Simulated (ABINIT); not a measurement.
# ZrSe2 (P-3m1): a self-consistent loop beyond G0W0, cycle by cycle, part 2 of 3

How far does self-consistency move the gap of ZrSe2 (P-3m1)?

ABINIT 10.8.3; PBE and many-body steps on it, plane waves. Known limits of the many-body steps: not at the basis limit; mesh may overstate the screening; no spin-orbit coupling; coarse k mesh.

So far. Step 5 (evGW0, cycle 1): Against G0W0 in ABINIT (3×3×2 mesh, 227 bands, screening to 163.3 eV, Godby-Needs plasmon pole), the gap moves by +0.149 eV. This first cycle still uses the starting levels; it takes the full correction, at all points of the mesh, and its linearised value is 1.044 eV. Step 6 (evGW0, cycle 2): Against the cycle before, the gap moves by −0.062 eV.

### 7. evGW0, cycle 3

Level of this step: evGW0 on PBE, plane waves, norm-conserving pseudopotentials (ABINIT).

run.abi

```
acell 3*1.0 Angstrom
rprim 
  3.765999999623 0.000000000087 0.000000000000
  -1.882999999887 3.261451670282 0.000000000000
  0.000000000000 0.000000000000 6.150000000000
ntypat 2
znucl 40 34
natom 3
typat 1 2 2
xred 
  -0.000000000000 -0.000000000000 0.000000000000
  0.666666666667 0.333333333333 0.741954167904
  0.333333333333 0.666666666667 0.258045832096
pp_dirpath "pseudos"
pseudos "Zr.upf, Se.upf"
ecut 48
ngkpt 3 3 2
nshiftk 1
shiftk 0 0 0
kptopt 1
chksymbreak 0
istwfk *1
occopt 1
irdwfk 1
optdriver 4
nband 227
gwcalctyp 10
ecutsigx 48
symsigma 1
nkptgw 6
kptgw 
  0.0000000000 0.0000000000 0.0000000000
  0.3333333333 0.0000000000 0.0000000000
  0.3333333333 0.3333333333 0.0000000000
  0.0000000000 0.0000000000 0.5000000000
  0.3333333333 0.0000000000 0.5000000000
  0.3333333333 0.3333333333 0.5000000000
bdgw 
  25 35
  25 35
  25 35
  25 35
  25 35
  25 35
ecuteps 6
irdscr 1
ppmodel 1
irdqps 1
indata_prefix "in"
outdata_prefix "out"
tmpdata_prefix "tmp"
```

Run with:

```
$ OMP_NUM_THREADS=1 mpirun -n 8 abinit run.abi > log
```

Log:

```text
.Version 10.8.3 of ABINIT. v10.8.2 released Aug 2026.

 Symmetries : space group P-3 m 1 (#164); Bravais hP (primitive hexag.)
[... echo of the input left out ...]
== DATASET  1 ==================================================================
-   mpi_nproc: 8, omp_nthreads: 1 (-1 if OMP is not activated)

--- !DatasetInfo
iteration_state: {dtset: 1, }
dimensions: {natom: 3, nkpt: 6, mband: 227, nsppol: 1, nspinor: 1, nspden: 1, mpw: 8104, }
cutoff_energies: {ecut:  48.0, pawecutdg:  -1.0, }
[...]
.  kptgw no:  4; Maximum DeltaE = (   0.006  -0.000) for band index: 10
.  kptgw no:  5; Maximum DeltaE = (   0.008  -0.000) for band index:  1
.  kptgw no:  6; Maximum DeltaE = (   0.005  -0.000) for band index: 10

== END DATASET(S) ==============================================================
================================================================================

 -outvars: echo values of variables after computation  --------
           etotal      0.0000000000E+00
            nband         227
             nkpt           6
          spgroup         164
 [... the other variables as echoed above ...]

 Calculation completed.
```

Wall time 3.7 min (8 MPI ranks of Arm Neoverse N1, shared host); peak memory 3.1 GiB; 28 min of CPU time.

This step gave:

* quasiparticle gap on the mesh: 1.134 eV
* gap of the density functional on the mesh: 0.4748 eV
* k of the valence top: 0, 0, 0
* k of the conduction bottom: 0.3333, 0, 0.5
* least direct quasiparticle gap on the computed points: 1.867 eV

Against the cycle before, the gap moves by +0.003 eV.

### 8. Screening, 3×3×2 mesh, 227 bands, screening to 163.3 eV

This step: RPA screening on PBE, plane waves, norm-conserving pseudopotentials.

run.abi

```
acell 3*1.0 Angstrom
rprim 
  3.765999999623 0.000000000087 0.000000000000
  -1.882999999887 3.261451670282 0.000000000000
  0.000000000000 0.000000000000 6.150000000000
ntypat 2
znucl 40 34
natom 3
typat 1 2 2
xred 
  -0.000000000000 -0.000000000000 0.000000000000
  0.666666666667 0.333333333333 0.741954167904
  0.333333333333 0.666666666667 0.258045832096
pp_dirpath "pseudos"
pseudos "Zr.upf, Se.upf"
ecut 48
ngkpt 3 3 2
nshiftk 1
shiftk 0 0 0
kptopt 1
chksymbreak 0
istwfk *1
occopt 1
irdwfk 1
optdriver 3
nband 227
ecuteps 6
inclvkb 2
awtr 1
symchi 1
gwcalctyp 10
mbpt_sciss 0.894 eV
nqptdm 1
qptdm 
  0 0 0
indata_prefix "in"
outdata_prefix "out"
tmpdata_prefix "tmp"
```

Log:

```text
.Version 10.8.3 of ABINIT. v10.8.2 released Aug 2026.

 Symmetries : space group P-3 m 1 (#164); Bravais hP (primitive hexag.)
[... echo of the input left out ...]
== DATASET  1 ==================================================================
-   mpi_nproc: 8, omp_nthreads: 1 (-1 if OMP is not activated)

--- !DatasetInfo
iteration_state: {dtset: 1, }
dimensions: {natom: 3, nkpt: 6, mband: 227, nsppol: 1, nspinor: 1, nspden: 1, mpw: 8104, }
cutoff_energies: {ecut:  48.0, pawecutdg:  -1.0, }
electrons: {nelect:   6.00000000E+01, charge:   0.00000000E+00, occopt:   1.00000000E+00, tsmear:   1.00000000E-02, }

 SCREENING: Calculation of the susceptibility and dielectric matrices

 Based on a program developped by R.W. Godby, V. Olevano, G. Onida, and L. Reining.
 Incorporated in ABINIT by V. Olevano, G.-M. Rignanese, and M. Torrent.
.Using double precision arithmetic ; gwpc =  8

[... cell and pseudopotentials left out ...]
--------------------------------------------------------------------------------

 ==== K-mesh for the wavefunctions ====
 Number of points in the irreducible wedge :     6
[... list of points left out ...]
 Together with 12 symmetry operations and time-reversal symmetry
 yields    18 points in the full Brillouin Zone.

 ==== Q-mesh for the screening function ====
 Number of points in the irreducible wedge :     6
[... list of points left out ...]
 Together with 12 symmetry operations and time-reversal symmetry
 yields    18 points in the full Brillouin Zone.

 setmesh: FFT mesh size selected  =    25x   25x   50
          total number of points  =        31250

 vcoul_init : cutoff-mode = AUXILIARY_FUNCTION
 q-points for optical limit:   1
     1)      0.000010    0.000020    0.000030

 Dielectric matrix will be calculated only for some
 selected q points provided by the user through the input variables
 nqptdm and qptdm

- screening: taking advantage of time-reversal symmetry
- Maximum band index for partially occupied states nbvw = 30
- Remaining bands to be divided among processors   nbcw = 197
- Number of bands treated by each node ~24

 rdqps: reading QP wavefunctions of the previous step
        looking for file in_QPS
 file not found, 1st iteration initialized with KS eigenelements

 screening : performing a first self-consistency
 update of the energies in W by a scissor operator
 applying a scissor operator of [eV] :   0.894

 Number of electrons calculated from density =   60.0000; Expected =   60.0000
 average of density, n =  0.117703
 r_s =    1.2658
 omega_plasma =   33.0940 [eV]

 calculating chi0 at frequencies [eV] :
  1    0.000000E+00    0.000000E+00
  2    0.000000E+00    3.309404E+01

--------------------------------------------------------------------------------
  q-point number  1        q = ( 0.000000, 0.000000, 0.000000) [r.l.u.]
--------------------------------------------------------------------------------
[... chi0 elements left out ...]
 For q-point:  0.000010 0.000020 0.000030
  dielectric constant =  22.4841
  dielectric constant without local fields =  25.1823

  Average fulfillment of the sum rule on Im[epsilon] for q-point    1 :     52.35  [%]
[... wings left out ...]
== END DATASET(S) ==============================================================
================================================================================

 -outvars: echo values of variables after computation  --------
           etotal      0.0000000000E+00
            nband         227
             nkpt           6
          spgroup         164
 [... the other variables as echoed above ...]

 Calculation completed.
```

Wall time 43 s (8 MPI ranks); peak memory 2.4 GiB.

This step gave:

```
ε∞ with local fields, on this mesh, along the program's q direction : 22.48
the same without local fields                                       : 25.18
plasma frequency                                                    : 33.09 eV
plane waves in the screening matrix                                 : 373
```

This screening uses the functional's bands under a rigid shift, the mean opening of the cycle before.

### 9. Screening, 3×3×2 mesh, 227 bands, screening to 163.3 eV

This step: RPA screening on PBE from quasiparticle energies, plane waves, norm-conserving pseudopotentials.

run.abi: that of step 8 with these lines changed.

```diff
@@ -30,7 +30,11 @@
 symchi 1
+irdqps 1
 gwcalctyp 10
-mbpt_sciss 0.894 eV
-nqptdm 1
+nqptdm 5
 qptdm 
-  0 0 0
+  0.3333333333 0.0000000000 0.0000000000
+  0.3333333333 0.3333333333 0.0000000000
+  0.0000000000 0.0000000000 0.5000000000
+  0.3333333333 0.0000000000 0.5000000000
+  0.3333333333 0.3333333333 0.5000000000
 indata_prefix "in"
```

mrgscr.stdin

```
2
merged
q0_SCR
out_SCR
1
```

Run with:

```
$ OMP_NUM_THREADS=1 mpirun -n 8 abinit run.abi > log; mrgscr < mrgscr.stdin
```

Log:

```text
.Version 10.8.3 of ABINIT. v10.8.2 released Aug 2026.

 Symmetries : space group P-3 m 1 (#164); Bravais hP (primitive hexag.)
[... echo of the input left out ...]
== DATASET  1 ==================================================================
-   mpi_nproc: 8, omp_nthreads: 1 (-1 if OMP is not activated)

--- !DatasetInfo
iteration_state: {dtset: 1, }
dimensions: {natom: 3, nkpt: 6, mband: 227, nsppol: 1, nspinor: 1, nspden: 1, mpw: 8104, }
cutoff_energies: {ecut:  48.0, pawecutdg:  -1.0, }
[...]
q-point number  1        q = ( 0.333333, 0.000000, 0.000000) [r.l.u.]
--------------------------------------------------------------------------------
[... chi0 elements left out ...]
  Average fulfillment of the sum rule on Im[epsilon] for q-point    2 :     54.16  [%]

--------------------------------------------------------------------------------
  q-point number  2        q = ( 0.333333, 0.333333, 0.000000) [r.l.u.]
--------------------------------------------------------------------------------
[... chi0 elements left out ...]
  Average fulfillment of the sum rule on Im[epsilon] for q-point    3 :     52.75  [%]

 [... 3 further q-points ...]
```

Wall time 1.7 min (8 MPI ranks); peak memory 2.2 GiB.

This step gave:

| Item | Value |
| --- | --- |
| plasma frequency | 33.09 eV |
| plane waves in the screening matrix | 373 |

This screening reads the quasiparticle levels of the cycle before.

### 10. evGW, cycle 1

This step: evGW on PBE, plane waves, norm-conserving pseudopotentials.

run.abi: that of step 9 with these lines changed.

```diff
@@ -24,12 +24,10 @@
 irdwfk 1
-optdriver 3
+optdriver 4
 nband 227
-ecuteps 6
-inclvkb 2
-awtr 1
-symchi 1
-irdqps 1
 gwcalctyp 10
-nqptdm 5
-qptdm 
+ecutsigx 48
+symsigma 1
+nkptgw 6
+kptgw 
+  0.0000000000 0.0000000000 0.0000000000
   0.3333333333 0.0000000000 0.0000000000
@@ -39,2 +37,13 @@
   0.3333333333 0.3333333333 0.5000000000
+bdgw 
+  25 35
+  25 35
+  25 35
+  25 35
+  25 35
+  25 35
+ecuteps 6
+irdscr 1
+ppmodel 1
+irdqps 1
 indata_prefix "in"
```

Run with:

```
$ OMP_NUM_THREADS=1 mpirun -n 8 abinit run.abi > log
```

Log:

```text
.Version 10.8.3 of ABINIT. v10.8.2 released Aug 2026.

 Symmetries : space group P-3 m 1 (#164); Bravais hP (primitive hexag.)
[... echo of the input left out ...]
== DATASET  1 ==================================================================
-   mpi_nproc: 8, omp_nthreads: 1 (-1 if OMP is not activated)

--- !DatasetInfo
iteration_state: {dtset: 1, }
dimensions: {natom: 3, nkpt: 6, mband: 227, nsppol: 1, nspinor: 1, nspden: 1, mpw: 8104, }
cutoff_energies: {ecut:  48.0, pawecutdg:  -1.0, }
[...]
.  kptgw no:  4; Maximum DeltaE = (  -0.058   0.000) for band index:  7
.  kptgw no:  5; Maximum DeltaE = (   0.097  -0.005) for band index: 11
.  kptgw no:  6; Maximum DeltaE = (  -0.056   0.000) for band index:  7

== END DATASET(S) ==============================================================
================================================================================

 -outvars: echo values of variables after computation  --------
           etotal      0.0000000000E+00
            nband         227
             nkpt           6
          spgroup         164
 [... the other variables as echoed above ...]

 Calculation completed.
```

Elapsed: 3.6 min, on 8 MPI ranks; peak memory 3.1 GiB.

This step gave:

```yaml
quasiparticle_gap_on_the_mesh: 1.29 eV
gap_of_the_density_functional_on_the_mesh: 0.4748 eV
k_of_the_valence_top: 0, 0, 0
k_of_the_conduction_bottom: 0.3333, 0, 0.5
least_direct_quasiparticle_gap_on_the_computed_points: 2.048 eV
```

Against G0W0 in ABINIT (3×3×2 mesh, 227 bands, screening to 163.3 eV, Godby-Needs plasmon pole), the gap moves by +0.246 eV.

### 11. Screening, 3×3×2 mesh, 227 bands, screening to 163.3 eV

This step: RPA screening on PBE, plane waves, norm-conserving pseudopotentials.

run.abi

```
acell 3*1.0 Angstrom
rprim 
  3.765999999623 0.000000000087 0.000000000000
  -1.882999999887 3.261451670282 0.000000000000
  0.000000000000 0.000000000000 6.150000000000
ntypat 2
znucl 40 34
natom 3
typat 1 2 2
xred 
  -0.000000000000 -0.000000000000 0.000000000000
  0.666666666667 0.333333333333 0.741954167904
  0.333333333333 0.666666666667 0.258045832096
pp_dirpath "pseudos"
pseudos "Zr.upf, Se.upf"
ecut 48
ngkpt 3 3 2
nshiftk 1
shiftk 0 0 0
kptopt 1
chksymbreak 0
istwfk *1
occopt 1
irdwfk 1
optdriver 3
nband 227
ecuteps 6
inclvkb 2
awtr 1
symchi 1
gwcalctyp 10
mbpt_sciss 1.079 eV
nqptdm 1
qptdm 
  0 0 0
indata_prefix "in"
outdata_prefix "out"
tmpdata_prefix "tmp"
```

Log:

```text
.Version 10.8.3 of ABINIT. v10.8.2 released Aug 2026.

 Symmetries : space group P-3 m 1 (#164); Bravais hP (primitive hexag.)
[... echo of the input left out ...]
== DATASET  1 ==================================================================
-   mpi_nproc: 8, omp_nthreads: 1 (-1 if OMP is not activated)

--- !DatasetInfo
iteration_state: {dtset: 1, }
dimensions: {natom: 3, nkpt: 6, mband: 227, nsppol: 1, nspinor: 1, nspden: 1, mpw: 8104, }
cutoff_energies: {ecut:  48.0, pawecutdg:  -1.0, }
[...]
[... chi0 elements left out ...]
 For q-point:  0.000010 0.000020 0.000030
  dielectric constant =  21.1711
  dielectric constant without local fields =  23.6223

  Average fulfillment of the sum rule on Im[epsilon] for q-point    1 :     52.64  [%]
[... wings left out ...]
== END DATASET(S) ==============================================================
================================================================================

 -outvars: echo values of variables after computation  --------
           etotal      0.0000000000E+00
            nband         227
             nkpt           6
          spgroup         164
 [... the other variables as echoed above ...]

 Calculation completed.
```

Wall time 49 s (8 MPI ranks); peak memory 2.4 GiB; 6.5 min of CPU time.

Numbers from this step:

```yaml
eps_infinity_with_local_fields_on_this_mesh_along_the_program_s_q_direction: 21.17
the_same_without_local_fields: 23.62
plasma_frequency: 33.09 eV
plane_waves_in_the_screening_matrix: 373
```

This screening uses the functional's bands under a rigid shift, the mean opening of the cycle before.

### 12. Screening, 3×3×2 mesh, 227 bands, screening to 163.3 eV

This step: RPA screening on PBE from quasiparticle energies, plane waves, norm-conserving pseudopotentials.

run.abi: that of step 11 with these lines changed.

```diff
@@ -30,7 +30,11 @@
 symchi 1
+irdqps 1
 gwcalctyp 10
-mbpt_sciss 1.079 eV
-nqptdm 1
+nqptdm 5
 qptdm 
-  0 0 0
+  0.3333333333 0.0000000000 0.0000000000
+  0.3333333333 0.3333333333 0.0000000000
+  0.0000000000 0.0000000000 0.5000000000
+  0.3333333333 0.0000000000 0.5000000000
+  0.3333333333 0.3333333333 0.5000000000
 indata_prefix "in"
```

mrgscr.stdin is that of step 9.

Run with:

```
$ OMP_NUM_THREADS=1 mpirun -n 8 abinit run.abi > log; mrgscr < mrgscr.stdin
```

Log:

```text
.Version 10.8.3 of ABINIT. v10.8.2 released Aug 2026.

 Symmetries : space group P-3 m 1 (#164); Bravais hP (primitive hexag.)
[... echo of the input left out ...]
== DATASET  1 ==================================================================
-   mpi_nproc: 8, omp_nthreads: 1 (-1 if OMP is not activated)

--- !DatasetInfo
iteration_state: {dtset: 1, }
dimensions: {natom: 3, nkpt: 6, mband: 227, nsppol: 1, nspinor: 1, nspden: 1, mpw: 8104, }
cutoff_energies: {ecut:  48.0, pawecutdg:  -1.0, }
[...]
q-point number  1        q = ( 0.333333, 0.000000, 0.000000) [r.l.u.]
--------------------------------------------------------------------------------
[... chi0 elements left out ...]
  Average fulfillment of the sum rule on Im[epsilon] for q-point    2 :     54.38  [%]

--------------------------------------------------------------------------------
  q-point number  2        q = ( 0.333333, 0.333333, 0.000000) [r.l.u.]
--------------------------------------------------------------------------------
[... chi0 elements left out ...]
  Average fulfillment of the sum rule on Im[epsilon] for q-point    3 :     52.89  [%]

 [... 3 further q-points ...]
```

Wall time 1.9 min (8 MPI ranks); peak memory 2.2 GiB; 15 min of CPU time.

This step gave:

* plasma frequency: 33.09 eV
* plane waves in the screening matrix: 373

This screening reads the quasiparticle levels of the cycle before.

### 13. evGW, cycle 2

This step: evGW on PBE, plane waves, norm-conserving pseudopotentials.

run.abi: that of step 12 with these lines changed.

```diff
@@ -24,12 +24,10 @@
 irdwfk 1
-optdriver 3
+optdriver 4
 nband 227
-ecuteps 6
-inclvkb 2
-awtr 1
-symchi 1
-irdqps 1
 gwcalctyp 10
-nqptdm 5
-qptdm 
+ecutsigx 48
+symsigma 1
+nkptgw 6
+kptgw 
+  0.0000000000 0.0000000000 0.0000000000
   0.3333333333 0.0000000000 0.0000000000
@@ -39,2 +37,13 @@
   0.3333333333 0.3333333333 0.5000000000
+bdgw 
+  25 35
+  25 35
+  25 35
+  25 35
+  25 35
+  25 35
+ecuteps 6
+irdscr 1
+ppmodel 1
+irdqps 1
 indata_prefix "in"
```

Run with:

```
$ OMP_NUM_THREADS=1 mpirun -n 8 abinit run.abi > log
```

Log:

```text
.Version 10.8.3 of ABINIT. v10.8.2 released Aug 2026.

 Symmetries : space group P-3 m 1 (#164); Bravais hP (primitive hexag.)
[... echo of the input left out ...]
== DATASET  1 ==================================================================
-   mpi_nproc: 8, omp_nthreads: 1 (-1 if OMP is not activated)

--- !DatasetInfo
iteration_state: {dtset: 1, }
dimensions: {natom: 3, nkpt: 6, mband: 227, nsppol: 1, nspinor: 1, nspden: 1, mpw: 8104, }
cutoff_energies: {ecut:  48.0, pawecutdg:  -1.0, }
[...]
.  kptgw no:  4; Maximum DeltaE = (  -0.004  -0.000) for band index:  7
.  kptgw no:  5; Maximum DeltaE = (   0.008   0.002) for band index:  2
.  kptgw no:  6; Maximum DeltaE = (  -0.005   0.000) for band index:  7

== END DATASET(S) ==============================================================
================================================================================

 -outvars: echo values of variables after computation  --------
           etotal      0.0000000000E+00
            nband         227
             nkpt           6
          spgroup         164
 [... the other variables as echoed above ...]

 Calculation completed.
```

Elapsed: 3.6 min, on 8 MPI ranks; peak memory 3.1 GiB; 29 min of CPU time.

Numbers from this step:

```
quasiparticle gap on the mesh                         : 1.303 eV
gap of the density functional on the mesh             : 0.4748 eV
k of the valence top                                  : 0, 0, 0
k of the conduction bottom                            : 0.3333, 0, 0.5
least direct quasiparticle gap on the computed points : 2.063 eV
```

Against the cycle before, the gap moves by +0.013 eV.

### 14. Screening, 3×3×2 mesh, 227 bands, screening to 163.3 eV

This step: RPA screening on PBE, plane waves, norm-conserving pseudopotentials.

run.abi

```
acell 3*1.0 Angstrom
rprim 
  3.765999999623 0.000000000087 0.000000000000
  -1.882999999887 3.261451670282 0.000000000000
  0.000000000000 0.000000000000 6.150000000000
ntypat 2
znucl 40 34
natom 3
typat 1 2 2
xred 
  -0.000000000000 -0.000000000000 0.000000000000
  0.666666666667 0.333333333333 0.741954167904
  0.333333333333 0.666666666667 0.258045832096
pp_dirpath "pseudos"
pseudos "Zr.upf, Se.upf"
ecut 48
ngkpt 3 3 2
nshiftk 1
shiftk 0 0 0
kptopt 1
chksymbreak 0
istwfk *1
occopt 1
irdwfk 1
optdriver 3
nband 227
ecuteps 6
inclvkb 2
awtr 1
symchi 1
gwcalctyp 10
mbpt_sciss 1.095 eV
nqptdm 1
qptdm 
  0 0 0
indata_prefix "in"
outdata_prefix "out"
tmpdata_prefix "tmp"
```

Log:

```text
.Version 10.8.3 of ABINIT. v10.8.2 released Aug 2026.

 Symmetries : space group P-3 m 1 (#164); Bravais hP (primitive hexag.)
[... echo of the input left out ...]
== DATASET  1 ==================================================================
-   mpi_nproc: 8, omp_nthreads: 1 (-1 if OMP is not activated)

--- !DatasetInfo
iteration_state: {dtset: 1, }
dimensions: {natom: 3, nkpt: 6, mband: 227, nsppol: 1, nspinor: 1, nspden: 1, mpw: 8104, }
cutoff_energies: {ecut:  48.0, pawecutdg:  -1.0, }
[...]
[... chi0 elements left out ...]
 For q-point:  0.000010 0.000020 0.000030
  dielectric constant =  21.0659
  dielectric constant without local fields =  23.4978

  Average fulfillment of the sum rule on Im[epsilon] for q-point    1 :     52.67  [%]
[... wings left out ...]
== END DATASET(S) ==============================================================
================================================================================

 -outvars: echo values of variables after computation  --------
           etotal      0.0000000000E+00
            nband         227
             nkpt           6
          spgroup         164
 [... the other variables as echoed above ...]

 Calculation completed.
```

Elapsed: 46 s, on 8 MPI ranks; peak memory 2.4 GiB.

This step gave:

* ε∞ with local fields, on this mesh, along the program's q direction: 21.07
* the same without local fields: 23.50
* plasma frequency: 33.09 eV
* plane waves in the screening matrix: 373

This screening uses the functional's bands under a rigid shift, the mean opening of the cycle before.

(Continued in part 3 of 3.)

[Paths, hosts, dates, memory and timing lines, banners, echoed tables and standing remarks are left out of the program output.]

[Logs are printed without paths, hosts, clocks, repeated set-up lines and the standing remarks that a program may print on its own settings, such as how far it seeks lower states.]

[Runs of the session that timed out or met a known fault of the program may be left out.]

[Hosts, paths, dates, database ids (printed as entryN), source tags and the programs' standing remarks are cut or masked in the printed files.]

[G0W0 gaps are taken among the corrected bands and points alone; a level outside them can change the order at an edge.]

[Where the unnamed code stands beside ABINIT at settings called matched, ABINIT's density can come from a denser mesh and the files from another edition; pairs whose starting gaps differed by over 0.03 eV were left out, so agreement reads better than it is.]
